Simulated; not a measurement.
# Mo_V (−1) in a 28-atom cell of NaCaVO4 (Cmcm)

How does the lattice of NaCaVO4 (Cmcm) respond to Mo_V at charge −1, and which states lie at the filling edge? The model is a cell of 28 host atoms with 1 V taken out and 1 Mo put in.

Main program and level: unnamed code; plane-wave PAW DFT, PBEsol; relaxation and single points of a defect supercell at fixed charge in a uniform background.

## 1. The starting structure

The cell holds 28 atoms: 4 Na, 4 Ca, 3 V, 1 Mo and 16 O. Its edges and angles: a = 5.850 Å, b = 9.253 Å, c = 7.106 Å, α = 90.0°, β = 90.0°, γ = 90.0°. It derives from NaCaVO4 (space group Cmcm). Nearest the centre at fractional (0.500, 0.352, 0.250): Mo12 at 0.00 Å, O14 at 1.69 Å, O20 at 1.69 Å, O28 at 1.74 Å, O23 at 1.74 Å, Na4 at 3.03 Å, Na3 at 3.33 Å, Na2 at 3.57 Å. The cell carries charge −1.

Screening for the image-charge correction: ε∞ = (3.41, 3.40, 3.29), ε0 = (23.61, 8.76, 7.34), computed on the host (DFPT, PBEsol).

The cell's shortest repeat is 5.8 Å.

Spin is on, and the cell's moment is fixed at 2 μB.

## 2. Relaxing the atoms, PBEsol

Random displacements of about 0.05 Å break the site symmetry at the start, so that the relaxation can reach a distorted minimum if there is one. Forces are taken at one point at (¼, ¼, ¼). The cell holds 1 electron more than the neutral one, with a uniform background that keeps it neutral on the whole. The moment is locked at 2 μB to get this spin state; other moments, where tried, are runs of their own.

Input file qm1_M2.relax/input.yaml:

```yaml
crystal:
  lattice:
    - [5.84954686, 0.0, 0.0]
    - [0.0, 9.2529522, 0.0]
    - [0.0, 0.0, 7.10634231]
  atoms:
    - { symbol: Na, position: [0.0, 0.82040618, 0.75] }
    - { symbol: Na, position: [0.5, 0.32040618, 0.75] }
    - { symbol: Na, position: [0.0, 0.17959382, 0.25] }
    - { symbol: Na, position: [0.5, 0.67959382, 0.25] }
    - { symbol: Ca, position: [0.0, 0.5, 0.5] }
    - { symbol: Ca, position: [0.5, 0.0, 0.5] }
    - { symbol: Ca, position: [0.0, 0.5, 0.0] }
    - { symbol: Ca, position: [0.5, 0.0, 0.0] }
    - { symbol: V, position: [0.0, 0.14794337, 0.75] }
    - { symbol: V, position: [0.5, 0.64794337, 0.75] }
    - { symbol: V, position: [0.0, 0.85205663, 0.25] }
    - { symbol: Mo, position: [0.5, 0.35205663, 0.25], spin: 2.0 }
    - { symbol: O, position: [0.0, 0.74561744, 0.05756989] }
    - { symbol: O, position: [0.5, 0.24561744, 0.05756989] }
    - { symbol: O, position: [0.0, 0.25438256, 0.55756989] }
    - { symbol: O, position: [0.5, 0.75438256, 0.55756989] }
    - { symbol: O, position: [0.0, 0.25438256, 0.94243011] }
    - { symbol: O, position: [0.5, 0.75438256, 0.94243011] }
    - { symbol: O, position: [0.0, 0.74561744, 0.44243011] }
    - { symbol: O, position: [0.5, 0.24561744, 0.44243011] }
    - { symbol: O, position: [0.24110214, 0.03747483, 0.75] }
    - { symbol: O, position: [0.74110214, 0.53747483, 0.75] }
    - { symbol: O, position: [0.25889786, 0.46252517, 0.25] }
    - { symbol: O, position: [0.75889786, 0.96252517, 0.25] }
    - { symbol: O, position: [0.25889786, 0.53747483, 0.75] }
    - { symbol: O, position: [0.75889786, 0.03747483, 0.75] }
    - { symbol: O, position: [0.24110214, 0.96252517, 0.25] }
    - { symbol: O, position: [0.74110214, 0.46252517, 0.25] }
  host:
    repeats: [1, 1, 1]
    atoms:
      - { symbol: Na, position: [0.0, 0.82040618, 0.75] }
      - { symbol: Na, position: [0.5, 0.32040618, 0.75] }
      # ... 26 more atoms of the perfect host
total_charge: -1
basis:
  ecutwfc: 420
  xc_grid: 2
hamiltonian:
  xc: pbesol
  pseudopotentials: { kind: paw, paw: { folder: soft_1 }, xc_functional: pbe }
kpoints:
  mp_grid: { grid: [1, 1, 1], shift: [0.25, 0.25, 0.25] }
magnetization:
  spin_polarized: true
  initial_magnetization: 2
  spin_locking: { lock_magnetization: hard }
scf:
  occupations: { method: fixed }
  max_iter: 100
output:
  forces: true
  charged_corrections:
    epsilon: [3.41, 3.4, 3.29]
    static_epsilon: [23.61, 8.76, 7.34]
    defect_position: [0.5, 0.352057, 0.25]
relax:
  f_tol: 0.02
  max_steps: 80
  random_displacement: { amplitude: 0.05, seed: 4937 }
checkpoint:
  write: "../qm1_M2.relax.run"
  compress: false
  write_wavefunctions: true
  write_every: 100000
```

The run is started by

```sh
$ dft run input.yaml --threads 4 --pin off --max-ram 15073MiB --backend cpu --events-out ev --progress --plain --runs-dir out
```

Numbers of over 12 decimals in the logs are rounded to 6 here.

What it wrote:

```text
[... repeated set-up lines and file paths are left out, and long positions are rounded to six places ...]
Engine: dft, aarch64-unknown-linux-gnu
Pseudopotentials: kind: paw
Pseudopotential: Na, paw, valence charge 9, recommended cutoff 420 eV (normal), soft_1/Na.paw
Pseudopotential: Ca, paw, valence charge 10, recommended cutoff 420 eV (normal), soft_1/Ca.paw
Pseudopotential: V, paw, valence charge 13, recommended cutoff 420 eV (normal), soft_1/V.paw
Pseudopotential: Mo, paw, valence charge 14, recommended cutoff 420 eV (normal), soft_1/Mo.paw
Pseudopotential: O, paw, valence charge 6, recommended cutoff 420 eV (normal), soft_1/O.paw
Functional definition: PBEsol
  exchange = pbesol_x
  correlation = pbesol_c
Crystal: 28 atoms, lattice volume = 384.635 Å³
Basis set: ecut = 420 eV, 7527 PW (Γ), exchange–correlation on 80×128×96 points (8 copies of the dense FFT grid, shifted against one another)
Bands: 142, of which v1, the nominal top of the filled ones, is band 113 counted from 1 (112 counted from 0)
Symmetry: 1 space group operations
k-points: 1
Non-local potential: Na, projectors of the file, l = 0: 3, l = 1: 2, l = 2: 1
Non-local potential: Ca, projectors of the file, l = 0: 3, l = 1: 2, l = 2: 2
Non-local potential: V, projectors of the file, l = 0: 3, l = 1: 2, l = 2: 3, l = 3: 1
Non-local potential: Mo, projectors of the file, l = 0: 3, l = 1: 2, l = 2: 2, l = 3: 1
Non-local potential: O, projectors of the file, l = 0: 2, l = 1: 2, l = 2: 1
PAW form: soft (Blöchl's): semilocal exchange-correlation on the pseudo side does not see the compensation charge
PAW frozen core: Na, regenerated for the run's functional, and the local potential with it (the file was generated under x = pbe(κ = 0.804, μ = 0.219515), c = pbe(β = 0.066725))
PAW frozen core: Ca, regenerated for the run's functional, and the local potential with it (the file was generated under x = pbe(κ = 0.804, μ = 0.219515), c = pbe(β = 0.066725))
PAW frozen core: V, regenerated for the run's functional, and the local potential with it (the file was generated under x = pbe(κ = 0.804, μ = 0.219515), c = pbe(β = 0.066725))
PAW frozen core: Mo, regenerated for the run's functional, and the local potential with it (the file was generated under x = pbe(κ = 0.804, μ = 0.219515), c = pbe(β = 0.066725))
PAW frozen core: O, regenerated for the run's functional, and the local potential with it (the file was generated under x = pbe(κ = 0.804, μ = 0.219515), c = pbe(β = 0.066725))
PAW one-centre angular grid: Na, 110 points (default); XC on 64 Gauss nodes
PAW one-centre angular grid: Ca, 110 points (default); XC on 64 Gauss nodes
PAW one-centre angular grid: V, 590 points (default); XC on 64 Gauss nodes
PAW one-centre angular grid: Mo, 590 points (default); XC on 64 Gauss nodes
PAW one-centre angular grid: O, 110 points (default); XC on 64 Gauss nodes
Initial density: superposition of atomic densities (chi_scale 0.1, normalization cell, long waves kept (reshape's long-wave potential 0.38 eV rms))
Starting moments: Σ|m| = 2 μB on 1 of 28 sites
Initial wavefunctions: pseudopotential atomic-orbital guess
Functional: x = pbesol(κ = 0.804, μ = 0.123457), c = pbesol(β = 0.046)
SCF iter   1: F=—  HF=-35643.440972 eV  |F-HF|=—  |Δ(HF+E_count)|=         —  Δρ=7.29e-2 (↑7.29e-2 ↓3.69e-2)  dr2=8.07e1  dr2_m=3.44e0  M=2.000 μB ∫|m|=2.196 μB  β_m=0.30  ethr=3.10e-3  ⟨swp⟩=6.0  Hψ=856  notcnv=0  defer=46
preconditioner: auto → Resta (q_TF=auto, 2.497 Å⁻¹)  ε∞=5.4  [insulator: Δε(μ)=0.222 eV  Ē_g=10.264 eV  n_scr=110 (ndim 8)  ℏωp=21.6 eV  f_vac=0.000  ε∞_Penn≈5.4]
spin=Collinear: Resta preconditioning applied to the charge; magnetization (m = ρ↑ − ρ↓) channel mixes plain (no charge-response kernel on spin).
SCF iter   2: F=—  HF=-35633.680169 eV  |F-HF|=—  |Δ(HF+E_count)|=    9.76e0  Δρ=5.86e-2 (↑5.86e-2 ↓2.79e-2)  dr2=4.34e1  dr2_m=2.44e0  M=2.000 μB ∫|m|=2.294 μB  β_m=0.35  ethr=3.10e-3  ⟨swp⟩=3.0  Hψ=539  notcnv=0  defer=52
SCF iter   3: F=—  HF=-35630.030518 eV  |F-HF|=—  |Δ(HF+E_count)|=    3.65e0  Δρ=5.54e-2 (↑5.54e-2 ↓2.31e-2)  dr2=3.66e1  dr2_m=1.93e0  M=2.000 μB ∫|m|=2.315 μB  β_m=0.32  ethr=3.10e-3  ⟨swp⟩=2.0  Hψ=540  notcnv=0  defer=52
SCF iter   4: F=—  HF=-35626.478409 eV  |F-HF|=—  |Δ(HF+E_count)|=    3.55e0  Δρ=4.44e-2 (↑4.44e-2 ↓1.33e-2)  dr2=1.80e1  dr2_m=1.50e0  M=2.000 μB ∫|m|=2.308 μB  β_m=0.43  ethr=3.10e-3  ⟨swp⟩=5.5  Hψ=855  notcnv=0  defer=52
SCF iter   5: F=—  HF=-35626.515885 eV  |F-HF|=—  |Δ(HF+E_count)|=   3.75e-2  Δρ=4.59e-2 (↑4.59e-2 ↓1.42e-2)  dr2=2.12e1  dr2_m=1.33e0  M=2.000 μB ∫|m|=2.339 μB  β_m=0.34  ethr=3.10e-3  ⟨swp⟩=3.0  Hψ=615  notcnv=0  defer=52
SCF iter   6: F=—  HF=-35625.675467 eV  |F-HF|=—  |Δ(HF+E_count)|=   8.40e-1  Δρ=2.74e-2 (↑2.74e-2 ↓6.75e-3)  dr2=5.96e0  dr2_m=5.34e-1  M=2.000 μB ∫|m|=2.277 μB  β_m=0.37  ethr=3.10e-3  ⟨swp⟩=2.5  Hψ=331  notcnv=0  defer=53
SCF iter   7: F=—  HF=-35625.564169 eV  |F-HF|=—  |Δ(HF+E_count)|=   1.11e-1  Δρ=3.89e-2 (↑3.89e-2 ↓5.32e-3)  dr2=1.38e1  dr2_m=1.25e0  M=2.000 μB ∫|m|=2.311 μB  β_m=0.35  ethr=2.64e-3  ⟨swp⟩=3.5  Hψ=485  notcnv=0  defer=46  recentre
SCF iter   8: F=—  HF=-35625.576895 eV  |F-HF|=—  |Δ(HF+E_count)|=   1.27e-2  Δρ=3.12e-2 (↑3.12e-2 ↓3.36e-3)  dr2=9.26e0  dr2_m=8.10e-1  M=2.000 μB ∫|m|=2.394 μB  β_m=0.36  ethr=2.64e-3  ⟨swp⟩=3.0  Hψ=356  notcnv=0  defer=52
SCF iter   9: F=—  HF=-35625.838930 eV  |F-HF|=—  |Δ(HF+E_count)|=   2.62e-1  Δρ=4.56e-2 (↑4.56e-2 ↓2.24e-3)  dr2=1.74e1  dr2_m=1.76e0  M=2.000 μB ∫|m|=2.386 μB  β_m=0.35  ethr=2.64e-3  ⟨swp⟩=2.0  Hψ=411  notcnv=0  defer=49
SCF iter  10: F=—  HF=-35625.232849 eV  |F-HF|=—  |Δ(HF+E_count)|=   6.06e-1  Δρ=1.91e-2 (↑1.91e-2 ↓1.60e-3)  dr2=2.68e0  dr2_m=3.21e-1  M=2.000 μB ∫|m|=2.251 μB  β_m=0.57  ethr=2.64e-3  ⟨swp⟩=2.5  Hψ=251  notcnv=0  defer=49
SCF iter  11: F=—  HF=-35625.202784 eV  |F-HF|=—  |Δ(HF+E_count)|=   3.01e-2  Δρ=1.70e-2 (↑1.70e-2 ↓1.52e-3)  dr2=1.90e0  dr2_m=2.51e-1  M=2.000 μB ∫|m|=2.222 μB  β_m=0.50  ethr=1.19e-3  ⟨swp⟩=2.0  Hψ=315  notcnv=0  defer=50
SCF iter  12: F=—  HF=-35625.192165 eV  |F-HF|=—  |Δ(HF+E_count)|=   1.06e-2  Δρ=1.34e-2 (↑1.34e-2 ↓8.17e-4)  dr2=1.39e0  dr2_m=1.56e-1  M=2.000 μB ∫|m|=2.196 μB  β_m=0.43  ethr=8.39e-4  ⟨swp⟩=1.5  Hψ=245  notcnv=0  defer=48
SCF iter  13: F=—  HF=-35625.180973 eV  |F-HF|=—  |Δ(HF+E_count)|=   1.12e-2  Δρ=5.95e-3 (↑5.95e-3 ↓5.32e-4)  dr2=2.41e-1  dr2_m=3.11e-2  M=2.000 μB ∫|m|=2.182 μB  β_m=0.56  ethr=6.14e-4  ⟨swp⟩=1.0  Hψ=240  notcnv=0  defer=47
[...]
SCF iter  14: F=—  HF=-35627.177567 eV  |F-HF|=—  |Δ(HF+E_count)|=   5.11e-9  Δρ=8.24e-6 (↑8.24e-6 ↓8.00e-7)  dr2=4.88e-7  dr2_m=5.47e-8  M=2.000 μB ∫|m|=2.165 μB  β_m=0.39  ethr=4.44e-11  ⟨swp⟩=2.0  Hψ=313  notcnv=0  defer=44
iter 15 did not close the SCF: its close was put off for a magnetic moment that had not settled (scf_convergence_deferred on its scf_iter line)
SCF iter  15: F=-35627.177567 eV  HF=-35627.177567 eV  |F-HF|=7.25e-8  |Δ(HF+E_count)|=   4.98e-9  Δρ=3.42e-6 (↑3.42e-6 ↓5.69e-7)  dr2=8.21e-8  dr2_m=9.25e-9  M=2.000 μB ∫|m|=2.165 μB  β_m=0.38  ethr=4.42e-11  ⟨swp⟩=1.5  Hψ=533  notcnv=0
iter 16 did not close the SCF: its close was put off for a magnetic moment that had not settled (scf_convergence_deferred on its scf_iter line)
SCF iter  16: F=-35627.177567 eV  HF=-35627.177567 eV  |F-HF|=1.64e-8  |Δ(HF+E_count)|=  6.69e-10  Δρ=1.56e-6 (↑1.56e-6 ↓2.57e-7)  dr2=1.87e-8  dr2_m=1.89e-9  M=2.000 μB ∫|m|=2.165 μB  β_m=0.32  ethr=3.63e-11  ⟨swp⟩=2.0  Hψ=541  notcnv=0
SCF iter  17: F=-35627.177567 eV  HF=-35627.177567 eV  |F-HF|=9.60e-10  |Δ(HF+E_count)|=  2.18e-11  Δρ=4.36e-7 (↑4.36e-7 ↓1.66e-7)  dr2=1.54e-9  dr2_m=1.36e-10  M=2.000 μB ∫|m|=2.165 μB  ethr=8.27e-12  ⟨swp⟩=1.0  Hψ=532  notcnv=0
SCF 12 converged in 17 iterations: F = -35627.177567 eV  dr2 = 1.54e-9
relax step  12: F+E_penalty+E_count = -35627.17756674 eV  Δ(F+E_penalty+E_count) = -2.008e-4 eV  max|allowed force component| = 1.703e-2 eV/Å  Δτ_max = 0.0093 Å  (17 SCF iters, accepted)
NSCF: frozen V_eff on 1 k-points
the band table was solved once a step of the walk had ended and its energy, with any forces and stress, was formed, with the checks that follow a solve (1307 applications of the Hamiltonian). They found nothing against the state; [...]
SCF converged after 17 iterations
Stability checked in part: among states of this total moment the steps that led to this state did not find it unstable. No probe was made; neither looks for a lower state of another moment (fixed_total_moment; see scf.lower_state_search)
Magnetization: 2.0000 μB (114.0000 up, 112.0000 down)
Absolute magnetization: 2.1747 μB (∫|ρ↑−ρ↓|, with the PAW one-centre terms)
Spin contamination: 0.0064 ħ² per cell (⟨S²⟩ above its minimum at these occupations)
Per-site moments (μB) at R_I (Å): [(0.00155331, 0.942015), (0.00118408, 0.955470), (0.00284939, 0.956077), [... 25 left out ...]
Free energy (F): -35627.177567 eV
Harris-Foulkes:  -35627.177567 eV  (|F-HF|=9.60e-10)
Internal energy: -35627.177567 eV  (E = F + TS)
E sigma→0 (E₀):  -35627.177567 eV
Fermi energy:    8.785109 (↑ 8.785109, ↓ 4.825422) eV
--- Per-component energies (eV) ---
  E_band       = -2536.486267
  E_kinetic    = 5482.303708
  E_local      = -20260.461734  (includes V_loc(G=0)·N_el)
  E_nonlocal   = 2718.176265
  E_hartree    = 7311.887400
  E_xc         = -2312.140513
  E_vxc        = -2940.352296  (∫ρ·V_xc dr)
  E_paw        = -13465.210845  (= ΣΔE_a)
  E_vpaw       = -2159.942689  (= ΣTr[D̂ρ^β])
  E_aug_tail   = 0.015573  (compensation charges beyond the density's cutoff)
  E_ewald      = -15103.664318
  E_core_change = 1.916898  (= ΣΔE_core)
  E_smearing   = -0.000000  (= −TS)
  E_closure    = 0.000000  (closes the sum)
  E_deformation_potential = -15.066108  (in the stress; not in F)
  Σ components = -35627.177567   (vs F -35627.177567, Δ=0.00e0)
--- Forces (eV/Å), atoms counted from 1 ---
  atom   1  Na     0.00138284    -0.00022332     0.00125246
  atom   2  Na     0.00231708    -0.00047953    -0.00193000
  atom   3  Na     0.00114060    -0.00055680    -0.00170904
  atom   4  Na     0.00182638    -0.00079938    -0.00164012
  atom   5  Ca     0.00309598     0.00076838     0.00147725
  atom   6  Ca     0.00132882     0.00392317    -0.00271313
  atom   7  Ca     0.00272148     0.00212256     0.00294259
  atom   8  Ca     0.00085405    -0.00366106    -0.00020480
  atom   9  V      0.00138482    -0.00422750     0.00131692
  atom  10  V     -0.00264613     0.00408421     0.00144970
  atom  11  V     -0.00530100    -0.00307686     0.00309619
  atom  12  Mo     0.00481501    -0.00150849     0.01703329
  atom  13  O     -0.00030342     0.00033221    -0.00061789
  atom  14  O     -0.00677246    -0.00745963    -0.01003612
  atom  15  O     -0.00510286    -0.00149222    -0.00143078
  atom  16  O     -0.00204065     0.00067601    -0.00099480
  atom  17  O      0.00415708    -0.00239743    -0.00671092
  atom  18  O      0.00065625    -0.00292103    -0.00118723
  atom  19  O     -0.00075893    -0.00060577    -0.00126081
  atom  20  O      0.00205809     0.00450828     0.00453392
  atom  21  O     -0.00728814     0.00694778     0.00342740
  atom  22  O      0.00106796     0.00022303     0.00192400
  atom  23  O     -0.00660543     0.00350953    -0.00545565
  atom  24  O     -0.00132355     0.00319491    -0.00136310
  atom  25  O      0.00117559    -0.00210455    -0.00071986
  atom  26  O      0.00160147    -0.00027968    -0.00084970
  atom  27  O      0.00431116     0.00258619    -0.00127361
  atom  28  O      0.00225640    -0.00107444     0.00163827
  max |Σ_I F_I| component: 8.57e-6 eV/Å
--- Charged-cell corrections in eV (Makov–Payne, q = -1.000 e, ε = [23.610, 8.760, 7.340]) ---
  F (periodic)     = -35627.177567  (uncorrected; the corrections below are reported, never added to it)
  E_corr1          = +0.168796  (monopole, q²α_M/2ε̄L, of the cell on which ε is isotropic)
  F Makov-Payne    = -35627.008771  (F + E_corr1; no measured alignment; for a localised charge, not one spread in a band: unchecked)
  no potential alignment in this run, which stands beside a crystal: run the host's input off dft write-host-input, and read the two finished runs by dft place-levels (neither reads a slab, a wire or a sheet, whose cell leaves a vacuum)
--- Band table (eV) ---
  k-point 0 ↑: bands = ["-57.8968", "-57.8520", "-57.6284", "-55.1382", [... 134 left out ...] "12.6213", "12.6474", "12.7296", "12.8019"]
  k-point 0 ↓: bands = ["-57.6986", "-57.5843", "-57.1753", "-54.6747", [... 134 left out ...] "12.6527", "12.6843", "12.7713", "12.8367"]
--- Relaxed structure (12 steps of the walk, 11 accepted, 0 SCFs on fresh bases) ---
  F+E_penalty+E_count = -35627.17756674 eV   max|allowed force component| = 1.703e-2 eV/Å
  atoms:
    - { symbol: Na, position: [0.009351, 0.826297, 0.749081] }
    - { symbol: Na, position: [0.489848, 0.315453, 0.757330] }
    - { symbol: Na, position: [0.008641, 0.171489, 0.242291] }
    - { symbol: Na, position: [0.488438, 0.692700, 0.254198] }
    - { symbol: Ca, position: [-0.000413, 0.499686, 0.504681] }
    - { symbol: Ca, position: [0.501510, -0.000864, 0.505018] }
    - { symbol: Ca, position: [-0.009019, 0.504402, -0.002605] }
    - { symbol: Ca, position: [0.506713, -0.005635, -0.003608] }
    - { symbol: V, position: [0.002545, 0.151741, 0.746043] }
    - { symbol: V, position: [0.497268, 0.646521, 0.751881] }
    - { symbol: V, position: [0.000628, 0.850241, 0.251128] }
    - { symbol: Mo, position: [0.499287, 0.355676, 0.255796] }
    - { symbol: O, position: [0.001131, 0.747723, 0.053642] }
    - { symbol: O, position: [0.442726, 0.232609, 0.065618] }
    - { symbol: O, position: [0.045359, 0.255493, 0.548395] }
    - { symbol: O, position: [0.491156, 0.755434, 0.560160] }
    - { symbol: O, position: [-0.033405, 0.260812, 0.939550] }
    - { symbol: O, position: [0.501266, 0.751309, 0.947736] }
    - { symbol: O, position: [7.713919576224247e-5, 0.744698, 0.445606] }
    - { symbol: O, position: [0.564224, 0.240523, 0.452413] }
    - { symbol: O, position: [0.246545, 0.037849, 0.758125] }
    - { symbol: O, position: [0.738067, 0.533302, 0.748377] }
    - { symbol: O, position: [0.251813, 0.479773, 0.245563] }
    - { symbol: O, position: [0.759308, 0.962536, 0.249884] }
    - { symbol: O, position: [0.254919, 0.533807, 0.752918] }
    - { symbol: O, position: [0.763829, 0.032391, 0.744288] }
    - { symbol: O, position: [0.246842, 0.958606, 0.252826] }
    - { symbol: O, position: [0.738071, 0.486828, 0.256716] }
```

Run time: 88 s. Hardware: 4 threads of Arm Neoverse V1, shared host; peak memory 0.96 GiB.

Relaxation path:

```
step  energy less that of the first step (eV)  largest force component (eV/Å)
   1                                   0.0000                          6.8082
   2                                  -1.5526                          1.9658
   3                                  -1.9110                          0.3501
   4                                  -1.9658                          0.3444
   5                                  -1.9813                          0.1414
   6                                  -1.9779                          0.1839
   7                                  -1.9924                          0.0570
   8                                  -1.9944                          0.0721
   9                                  -1.9970                          0.0691
  10                                  -1.9979                          0.0497
  11                                  -1.9983                          0.0207
  12                                  -1.9985                          0.0170
```

Relaxation step 6 was tried and not accepted.

The atoms that moved most (Å, from the sites as typed, ahead of the random displacement, the mean shift of all atoms taken out):

```
atom      dx      dy      dz  length
 O20   0.374  -0.054   0.063   0.383
 O14  -0.336  -0.127   0.049   0.363
 O15   0.264   0.003  -0.074   0.274
 O28  -0.019   0.218   0.039   0.222
 O17  -0.197   0.052  -0.029   0.206
 O23  -0.043   0.153  -0.040   0.163
 Na4  -0.069   0.114   0.021   0.135
 Na3   0.049  -0.082  -0.063   0.115
```

The relaxed structure:

```xyz
28
Lattice="5.8495 0.0000 0.0000 0.0000 9.2530 0.0000 0.0000 0.0000 7.1063" Properties=species:S:1:pos:R:3 pbc="T T T"
Na    0.0547    7.6457    5.3232
Na    2.8654    2.9189    5.3818
Na    0.0505    1.5868    1.7218
Na    2.8571    6.4095    1.8064
Ca   -0.0024    4.6236    3.5864
Ca    2.9336   -0.0080    3.5888
Ca   -0.0528    4.6672   -0.0185
Ca    2.9640   -0.0521   -0.0256
V     0.0149    1.4041    5.3016
V     2.9088    5.9822    5.3431
V     0.0037    7.8672    1.7846
Mo    2.9206    3.2911    1.8178
O     0.0066    6.9186    0.3812
O     2.5897    2.1523    0.4663
O     0.2653    2.3641    3.8971
O     2.8730    6.9900    3.9807
O    -0.1954    2.4133    6.6768
O     2.9322    6.9518    6.7349
O     0.0005    6.8907    3.1666
O     3.3005    2.2255    3.2150
O     1.4422    0.3502    5.3875
O     4.3174    4.9346    5.3182
O     1.4730    4.4393    1.7451
O     4.4416    8.9063    1.7758
O     1.4912    4.9393    5.3505
O     4.4681    0.2997    5.2892
O     1.4439    8.8699    1.7967
O     4.3174    4.5046    1.8243
```

The largest force component ends at 0.0170 eV/Å, within the tolerance of 0.02 eV/Å. The energy fell by 2.00 eV, counted from the randomly displaced start.

Neighbours of Mo12 at the end:

```
atom  distance (Å)
 O20         1.798
 O14         1.798
 O23         1.849
 O28         1.850
 Na4         3.119
 Na3         3.339
 O15         3.498
 Na2         3.562
```

(Part 1 of 2 ends here.)

[Logs are printed without paths, hosts, clocks, repeated set-up lines and the standing remarks that a program may print on its own settings, such as how far it seeks lower states.]

[Hosts, paths, dates, database ids (printed as entryN), source tags and the programs' standing remarks are cut or masked in the printed files.]

[A defect's name tells the site on which it was built; relaxed atoms can leave that site.]

[For some hosts the program warned that the k-mesh of the response run may be too coarse for force constants and the static dielectric constant; such warnings are not shown here.]
